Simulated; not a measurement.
# What goes wrong in a band-gap calculation: Mg2Si (Fm-3m)

Aim: a reference run on Mg2Si (Fm-3m), then inputs with one mistake each.

Calculated with an electronic-structure code; DFT, PBE, plane waves, PAW; PAW set soft_1.

## (1) Set-up

It takes space group Fm-3m (No. 225, cubic). Conventional cell: a = 6.350 Å, b = 6.350 Å, c = 6.350 Å, α = 90.00°, β = 90.00°, γ = 90.00°. Nearest to Mg lie 4 Si at 2.75 Å. Si has 8 Mg at 2.75 Å nearest. Farther neighbours are not listed.

Coordinates:

```cif
data_structure
_symmetry_space_group_name_H-M 'P 1'
_symmetry_Int_Tables_number 1
_cell_length_a 4.4901
_cell_length_b 4.4901
_cell_length_c 4.4901
_cell_angle_alpha 60.000
_cell_angle_beta 60.000
_cell_angle_gamma 60.000
_cell_volume 64.01
loop_
_atom_site_label
_atom_site_type_symbol
_atom_site_fract_x
_atom_site_fract_y
_atom_site_fract_z
_atom_site_occupancy
Mg1 Mg 0.25000 0.25000 0.25000 1
Mg2 Mg 0.75000 0.75000 0.75000 1
Si3 Si 0.00000 0.00000 0.00000 1
```

The cell and positions come from the Crystallography Open Database and are kept as given unless a step says otherwise.

## (2) The sound run: PBE bands

Levels along a band path, at the cheap level, show where the edges lie and whether the meshes to come will hold them.

File input.yaml:

```yaml
crystal:
  lattice:
    - [0.0, 3.175, 3.175]
    - [3.175, 0.0, 3.175]
    - [3.175, 3.175, 0.0]
  atoms:
    - { symbol: Mg, position: [0.25, 0.25, 0.25] }
    - { symbol: Mg, position: [0.75, 0.75, 0.75] }
    - { symbol: Si, position: [0.0, 0.0, 0.0] }
kpoints:
  mp_grid: { grid: [6, 6, 6] }
  band_path:
    path:
      - [[0.0, 0.0, 0.0], [0.5, 0.0, 0.5], [0.625, 0.25, 0.625]]
      - [[0.375, 0.375, 0.75], [0.0, 0.0, 0.0], [0.5, 0.5, 0.5], [0.5, 0.25, 0.75], [0.5, 0.0, 0.5]]
    npoints: 10
hamiltonian:
  xc: pbe
  pseudopotentials: { kind: paw, paw: { folder: soft_1 } }
scf:
  occupations: { method: fermi_dirac, width: 0.02 }
  n_extra_bands: 5
output:
  eigenvalues: true
  write_density: true
  write_potential: true
  elf: true
  volumetric_format: npy
```

Command:

```bash
$ dft run input.yaml --threads 3 --pin off --max-ram 92160MiB --backend cuda --events-out ev --progress --plain --runs-dir out --devices 1 --max-vram 13GiB
```

Numbers of over 12 decimals in the logs are rounded to 6 here.

What it wrote:

```text
scf.n_extra_bands = 5 over 12 filled bands (N_el = 24.0): the run solves 17 bands
GPUs: using 1 of 1 available (devices: 1).
Engine: dft, x86_64-unknown-linux-gnu
Pseudopotentials: kind: paw
Pseudopotential: Mg, paw, valence charge 10, recommended cutoff 420 eV (normal), soft_1/Mg.paw
Pseudopotential: Si, paw, valence charge 4, recommended cutoff 420 eV (normal), soft_1/Si.paw
Functional definition: PBE
  parameter kappa = 0.804
  parameter beta = 0.066725
  exchange = pbe_x(kappa = kappa, mu = beta*pi^2/3)
  correlation = pbe_c(beta = beta)
device memory: the entry about to start is reckoned to put 0.8 GiB on a device that reports 46.0 GiB free (of which the cap on the GPU budget leaves the run 13.0 GiB)
GPU FFT provider: cuFFT
GPU libraries: cuBLAS 13.8.2, cuFFT 12.4.0, cuSOLVER 12.3.4
Crystal: 3 atoms, lattice volume = 64.012 Å³
Basis set: ecut = 420 eV, 1243 PW (Γ)
Bands: 17, of which v1, the nominal top of the filled ones, is band 12 counted from 1 (11 counted from 0)
Symmetry: 48 space group operations
Space group: Fm-3m (ITA 225), of the structure as read, at distance tolerance 4.0e-5 Å
k-points: 16 of 216
Non-local potential: Mg, projectors of the file, l = 0: 3, l = 1: 2, l = 2: 1
Non-local potential: Si, projectors of the file, l = 0: 2, l = 1: 2, l = 2: 1
PAW form: soft (Blöchl's): semilocal exchange-correlation on the pseudo side does not see the compensation charge
PAW one-centre angular grid: Mg, 110 points (default); XC on 64 Gauss nodes
PAW one-centre angular grid: Si, 110 points (default); XC on 64 Gauss nodes
Initial density: superposition of atomic densities (chi_scale 0.1, normalization cell, long waves kept (reshape's long-wave potential 0.00 eV rms))
Initial wavefunctions: pseudopotential atomic-orbital guess
GPU buffer pool allocated for 32768 grid points (all kernels)
GPU transforms: local potential and band sums: pruned to the plane-wave sphere, on 30×30×30
Functional: x = pbe(κ = 0.804, μ = 0.219515), c = pbe(β = 0.066725)
SCF iter   1: F=—  HF=-4484.157019 eV  |F-HF|=—  |Δ(HF+E_count)|=         —  Δρ=2.91e-2  dr2=1.16e0  ethr=3.10e-3  ⟨swp⟩=6.1  Hψ=1450  notcnv=0
preconditioner: auto → none  [insulator: Δε(μ)=0.754 eV  Ē_g=7.851 eV  σ=0.020 eV  W_gap=1.00  n_scr=14 (ndim 8)  ℏωp=13.1 eV  f_vac=0.000  D(μ)=0.00/eV (n_scr^D=0)  ε∞_Penn≈3.8]
SCF iter   2: F=—  HF=-4483.865112 eV  |F-HF|=—  |Δ(HF+E_count)|=   2.92e-1  Δρ=1.07e-2  dr2=6.38e-2  ethr=3.10e-3  ⟨swp⟩=3.0  Hψ=582  notcnv=0
SCF iter   3: F=—  HF=-4483.869285 eV  |F-HF|=—  |Δ(HF+E_count)|=   4.17e-3  Δρ=4.87e-3  dr2=1.41e-2  ethr=2.66e-4  ⟨swp⟩=2.0  Hψ=351  notcnv=0
SCF iter   4: F=—  HF=-4483.871997 eV  |F-HF|=—  |Δ(HF+E_count)|=   2.71e-3  Δρ=2.00e-4  dr2=1.35e-5  ethr=5.86e-5  ⟨swp⟩=2.0  Hψ=400  notcnv=0
SCF iter   5: F=—  HF=-4483.872006 eV  |F-HF|=—  |Δ(HF+E_count)|=   9.12e-6  Δρ=6.20e-5  dr2=1.08e-6  ethr=5.63e-8  ⟨swp⟩=2.8  Hψ=459  notcnv=0
SCF iter   6: F=-4483.872008 eV  HF=-4483.872008 eV  |F-HF|=7.82e-11  |Δ(HF+E_count)|=   1.51e-6  Δρ=3.68e-6  dr2=9.00e-9  ethr=4.17e-10  ⟨swp⟩=4.5  Hψ=925  notcnv=0
SCF 1 converged in 6 iterations: F = -4483.872008 eV  dr2 = 9.00e-9
[...]
device memory: the entry about to start is reckoned to put 1.1 GiB on a device that reports 46.0 GiB free (of which the cap on the GPU budget leaves the run 13.0 GiB)
NSCF: frozen V_eff on 62 k-points, pencils in batches of 32, up to order 76
SCF converged after 6 iterations
Free energy (F): -4483.872008 eV
Harris-Foulkes:  -4483.872008 eV  (|F-HF|=7.82e-11)
Internal energy: -4483.871967 eV  (E = F + TS)
E sigma→0 (E₀):  -4483.871987 eV
Entropy (-TS):   -0.000041 eV (-0.014 meV/atom)
Fermi energy:    5.963953 eV
--- Per-component energies (eV) ---
  E_band       = -704.634376
  E_kinetic    = 179.618430
  E_local      = -3583.796208  (includes V_loc(G=0)·N_el)
  E_nonlocal   = 413.085652
  E_hartree    = 1245.589232
  E_xc         = -108.989047
  E_vxc        = -115.547482  (∫ρ·V_xc dr)
  E_paw        = -1113.917380  (= ΣΔE_a)
  E_vpaw       = -89.172257  (= ΣTr[D̂ρ^β])
  E_aug_tail   = -0.000257  (compensation charges beyond the density's cutoff)
  E_ewald      = -1515.462388
  E_smearing   = -0.000041  (= −TS)
  E_closure    = 0.000000  (closes the sum)
  Σ components = -4483.872008   (vs F -4483.872008, Δ=0.00e0)
--- Band table (eV; the first three rows and the last of 16) ---
  k-point 0: bands = [... 8 lower, -3.2502, 5.8619, 5.8619, 5.8619, 7.7399, 8.4323, 8.4323, 8.4323, ... 1 higher]
  k-point 1: bands = [... 8 lower, -3.0021, 4.1608, 5.6158, 5.6158, 7.7901, 8.8351, 8.8351, 9.6811, ... 1 higher]
  k-point 2: bands = [... 8 lower, -2.3408, 2.1166, 5.2850, 5.2850, 7.3073, 8.6802, 8.6802, 11.0708, ... 1 higher]
  k-point 15: bands = [... 8 lower, -1.2236, 1.8084, 2.8741, 3.3472, 7.6013, 7.9928, 10.9007, 11.0266, ... 1 higher]
```

Wall time 7 s (1 × NVIDIA H100 80GB HBM3 (shared by 6 runs) with 3 threads of AMD EPYC 7R13 (Zen 3), shared host); peak memory 0.87 GiB.

In the SCF lines HF is the Harris–Foulkes energy and dr2 the Hartree energy of the density residual, in eV; the loop may stop once dr2 is under the threshold and the program's other checks hold. Hψ counts applications of the Hamiltonian.

Numbers from this step:

```yaml
filled_bands: 12
gap: 0.2040 eV
valence_top_at: Γ
conduction_bottom_at: X
least_direct_gap: 1.878 eV
```

The gap is indirect, with the least direct gap 1.67 eV higher.

## (3) Faulty input 1

input.yaml, the sections that differ from step 2:

```yaml
kpoints:
  mp_grid: { grid: [6, 6, 6] }
  band_path:
    path:
      - [0.0, 0.0, 0.0]
      - [0.5, 0.0, 0.5]
      - [0.625, 0.25, 0.625]
      - [0.375, 0.375, 0.75]
      - [0.5, 0.5, 0.5]
      - [0.5, 0.25, 0.75]
    npoints: 1
scf:
  occupations: { method: fermi_dirac, width: 0.05 }
  n_extra_bands: 5
  max_iter: 60
output:
  eigenvalues: true
total_charge: 1
# crystal, hamiltonian: as in step 2
```

What it wrote:

```text
[...]
GPUs: using 1 of 1 available (devices: 1).
[...]
GPU FFT provider: cuFFT
GPU libraries: cuBLAS 13.8.2, cuFFT 12.4.0, cuSOLVER 12.3.4
Crystal: 3 atoms, lattice volume = 64.012 Å³
Basis set: ecut = 420 eV, 1243 PW (Γ)
Bands: 17, of which v1, the nominal top of the filled ones, is band 12 counted from 1 (11 counted from 0)
Symmetry: 48 space group operations
[...]
k-points: 16 of 216
[...]
GPU buffer pool allocated for 32768 grid points (all kernels)
[...]
SCF iter   1: F=—  HF=-4489.811292 eV  |F-HF|=—  |Δ(HF+E_count)|=         —  Δρ=9.43e-2  dr2=3.41e0  ethr=3.10e-3  ⟨swp⟩=5.9  Hψ=1455  notcnv=0
[...]
SCF iter   7: F=-4489.096002 eV  HF=-4489.096002 eV  |F-HF|=3.77e-10  |Δ(HF+E_count)|=   2.25e-7  Δρ=1.80e-6  dr2=1.04e-9  ethr=4.35e-10  ⟨swp⟩=3.6  Hψ=984  notcnv=0
SCF 1 converged in 7 iterations: F = -4489.096002 eV  dr2 = 1.04e-9
[...]
NSCF: frozen V_eff on 6 k-points
SCF converged after 7 iterations
Free energy (F): -4489.096002 eV
[...]
Internal energy: -4489.080205 eV  (E = F + TS)
E sigma→0 (E₀):  -4489.088103 eV
Entropy (-TS):   -0.015797 eV (-5.266 meV/atom)
Fermi energy:    4.777924 eV
[...]
--- Band table (eV; the first three rows and the last of 16) ---
  k-point 0: bands = [... 8 lower, -3.2335, 5.7692, 5.7692, 5.7692, 7.8952, 8.7123, 8.7123, 8.7123, ... 1 higher]
  k-point 1: bands = [... 8 lower, -2.9994, 4.2101, 5.5532, 5.5532, 8.0142, 9.0882, 9.0882, 9.7834, ... 1 higher]
  k-point 2: bands = [... 8 lower, -2.3899, 2.2772, 5.2436, 5.2436, 7.5161, 9.0055, 9.0055, 11.5046, ... 1 higher]
  k-point 15: bands = [... 8 lower, -1.4103, 1.9911, 3.0245, 3.5417, 7.9562, 8.2157, 11.1776, 11.1908, ... 1 higher]
```

It took 6.5 s on 1 × NVIDIA H100 80GB HBM3 (shared by 6 runs) with 3 threads; peak memory 0.87 GiB; 3.6 s of CPU time.

It printed:

| Item | Value |
| --- | --- |
| Fermi energy | 4.778 eV |

Question: What is the fault?

The run ended normally, though the input holds a fault or crude settings.

The fault: a charged cell. The added or removed charge fills or empties states, and the cell is no longer the neutral crystal; it is another system.

## (4) Faulty input 2

Edit input.yaml of step 3 so:

```diff
@@ -24,7 +24,6 @@
 scf:
-  occupations: { method: fermi_dirac, width: 0.05 }
+  occupations: { method: fixed }
   n_extra_bands: 5
-  max_iter: 60
+  max_iter: 2
 output:
   eigenvalues: true
-total_charge: 1
```

What it wrote:

```text
scf.n_extra_bands = 5 over 12 filled bands (N_el = 24.0): the run solves 17 bands
GPUs: using 1 of 1 available (devices: 1).
Engine: dft, x86_64-unknown-linux-gnu
Pseudopotentials: kind: paw
Pseudopotential: Mg, paw, valence charge 10, recommended cutoff 420 eV (normal), soft_1/Mg.paw
Pseudopotential: Si, paw, valence charge 4, recommended cutoff 420 eV (normal), soft_1/Si.paw
Functional definition: PBE
  parameter kappa = 0.804
  parameter beta = 0.066725
  exchange = pbe_x(kappa = kappa, mu = beta*pi^2/3)
  correlation = pbe_c(beta = beta)
device memory: the entry about to start is reckoned to put 0.8 GiB on a device that reports 47.4 GiB free (of which the cap on the GPU budget leaves the run 13.0 GiB)
GPU FFT provider: cuFFT
GPU libraries: cuBLAS 13.8.2, cuFFT 12.4.0, cuSOLVER 12.3.4
Crystal: 3 atoms, lattice volume = 64.012 Å³
Basis set: ecut = 420 eV, 1243 PW (Γ)
Bands: 17, of which v1, the nominal top of the filled ones, is band 12 counted from 1 (11 counted from 0)
Symmetry: 48 space group operations
Space group: Fm-3m (ITA 225), of the structure as read, at distance tolerance 4.0e-5 Å
k-points: 16 of 216
Non-local potential: Mg, projectors of the file, l = 0: 3, l = 1: 2, l = 2: 1
Non-local potential: Si, projectors of the file, l = 0: 2, l = 1: 2, l = 2: 1
PAW form: soft (Blöchl's): semilocal exchange-correlation on the pseudo side does not see the compensation charge
PAW one-centre angular grid: Mg, 110 points (default); XC on 64 Gauss nodes
PAW one-centre angular grid: Si, 110 points (default); XC on 64 Gauss nodes
Initial density: superposition of atomic densities (chi_scale 0.1, normalization cell, long waves kept (reshape's long-wave potential 0.00 eV rms))
Initial wavefunctions: pseudopotential atomic-orbital guess
GPU buffer pool allocated for 32768 grid points (all kernels)
GPU transforms: local potential and band sums: pruned to the plane-wave sphere, on 30×30×30
Functional: x = pbe(κ = 0.804, μ = 0.219515), c = pbe(β = 0.066725)
SCF iter   1: F=—  HF=-4484.158640 eV  |F-HF|=—  |Δ(HF+E_count)|=         —  Δρ=2.91e-2  dr2=1.15e0  ethr=3.10e-3  ⟨swp⟩=7.0  Hψ=3012  notcnv=0
preconditioner: auto → none  [insulator: Δε(μ)=0.754 eV  Ē_g=7.851 eV  n_scr=14 (ndim 8)  ℏωp=13.1 eV  f_vac=0.000  ε∞_Penn≈3.8]
SCF iter   2: F=—  HF=-4483.865732 eV  |F-HF|=—  |Δ(HF+E_count)|=   2.93e-1  Δρ=1.08e-2  dr2=6.38e-2  ethr=3.10e-3  ⟨swp⟩=8.1  Hψ=1954  notcnv=0
Error: did not converge after 2 iterations: dr2 = 6.38e-2 (threshold 1.00e-7), under the density mixer `msr1`, which `scf.mixing.algorithm: auto` chose by the deck's other keys (type `scf.mixing.algorithm: msr1` to keep it); at k-index 0, counted from 0 in this SCF's own list of k-points, the highest band that the last eigensolve's fill by count filled, 5.861098 eV, and the lowest that it left empty, 7.703379 eV, lay [...]
```

Run time: 5 s. Hardware: 1 × NVIDIA H100 80GB HBM3 (shared by 6 runs) with 3 threads; peak memory 0.82 GiB.

**Question.** What is the fault?

No converged result was reached; the numbers in the log don't describe the system.

The program's message: “Error: did not converge after 2 iterations: dr2 = 6.38e-2 (threshold 1.00e-7), under the density mixer `msr1`, which `scf.mixing.algorithm: auto` chose by the deck's other keys (type `scf.mixing.algor …”

The fault: too few SCF iterations. The loop ends before the density is self-consistent.

## (5) Faulty input 3

input.yaml, the sections that differ from step 4:

```yaml
kpoints:
  mp_grid: { grid: [3, 3, 3] }
scf:
  occupations: { method: fermi_dirac, width: 0.02 }
  n_extra_bands: 5
# crystal, hamiltonian, output: as in step 4
```

What it wrote:

```text
[...]
GPUs: using 1 of 1 available (devices: 1).
[...]
concurrent solve slots: 2 of 3 are kept, ahead of what memory takes: no pass of the eigensolver takes more rounds on 2
[...]
GPU FFT provider: cuFFT
GPU libraries: cuBLAS 13.8.2, cuFFT 12.4.0, cuSOLVER 12.3.4
Crystal: 3 atoms, lattice volume = 64.012 Å³
Basis set: ecut = 420 eV, 1243 PW (Γ)
Bands: 17, of which v1, the nominal top of the filled ones, is band 12 counted from 1 (11 counted from 0)
Symmetry: 48 space group operations
[...]
k-points: 4 of 27
[...]
GPU buffer pool allocated for 32768 grid points (all kernels)
[...]
SCF iter   1: F=—  HF=-4483.775350 eV  |F-HF|=—  |Δ(HF+E_count)|=         —  Δρ=3.27e-2  dr2=1.51e0  ethr=3.10e-3  ⟨swp⟩=6.0  Hψ=374  notcnv=0
[...]
SCF iter   6: F=-4483.381816 eV  HF=-4483.381816 eV  |F-HF|=3.69e-8  |Δ(HF+E_count)|=   2.06e-6  Δρ=6.09e-6  dr2=5.30e-8  ethr=4.17e-10  ⟨swp⟩=9.0  Hψ=290  notcnv=0
SCF 1 converged in 6 iterations: F = -4483.381816 eV  dr2 = 5.30e-8
[...]
SCF converged after 6 iterations
Free energy (F): -4483.381816 eV
[...]
Internal energy: -4483.381816 eV  (E = F + TS)
E sigma→0 (E₀):  -4483.381816 eV
Fermi energy:    6.308393 eV
[...]
--- Band table (eV) ---
  k-point 0: bands = [... 8 lower, -3.1625, 5.9709, 5.9709, 5.9709, 7.8398, 8.4559, 8.4559, 8.4559, ... 1 higher]
  k-point 1: bands = [... 8 lower, -2.2398, 2.1771, 5.3800, 5.3800, 7.3576, 8.7030, 8.7030, 11.1189, ... 1 higher]
  k-point 2: bands = [... 8 lower, -1.9138, 2.6105, 4.3085, 4.3085, 6.6598, 6.8081, 11.7904, 11.7904, ... 1 higher]
  k-point 3: bands = [... 8 lower, -1.2729, 2.1626, 2.2270, 4.5553, 6.8924, 10.0776, 11.0695, 11.2702, ... 1 higher]
```

Run time: 9.8 s. Hardware: 1 × NVIDIA H100 80GB HBM3 (shared by 6 runs) with 3 threads; peak memory 0.84 GiB.

It printed:

- Fermi energy: 6.308 eV
- gap: 0.6889 eV
- least direct gap: 1.869 eV

Q: What is the fault?

The run ended normally, though the input holds a fault or crude settings.

The fault: gap read off a coarse mesh, no band path. The gap is then the least over a few points, which may miss the edges; the density is rough too. The gap by band count reads 0.69 eV against 0.20 eV.

## (6) Summary of results

| Quantity | Value |
| --- | --- |
| sound run | gap 0.20 eV |
| a charged cell | converged |
| too few SCF iterations | not converged |
| gap read off a coarse mesh, no band path | converged, gap 0.69 eV |

1 of the 3 faulty inputs ran to the end and printed a gap: a normal exit is no proof of a sound input, and warnings, forces and pressure in the log are worth a look.

[Paths, hosts, dates, memory and timing lines, banners, echoed tables and standing remarks are left out of the program output.]

[Logs are printed without paths, hosts, clocks, repeated set-up lines and the standing remarks that a program may print on its own settings, such as how far it seeks lower states.]

[Runs of the session that timed out or met a known fault of the program may be left out.]

[Cells called generated may have been cut or substituted from an entry of the Crystallography Open Database or the Materials Project.]

[Hosts, paths, dates, database ids (printed as entryN), source tags and the programs' standing remarks are cut or masked in the printed files.]
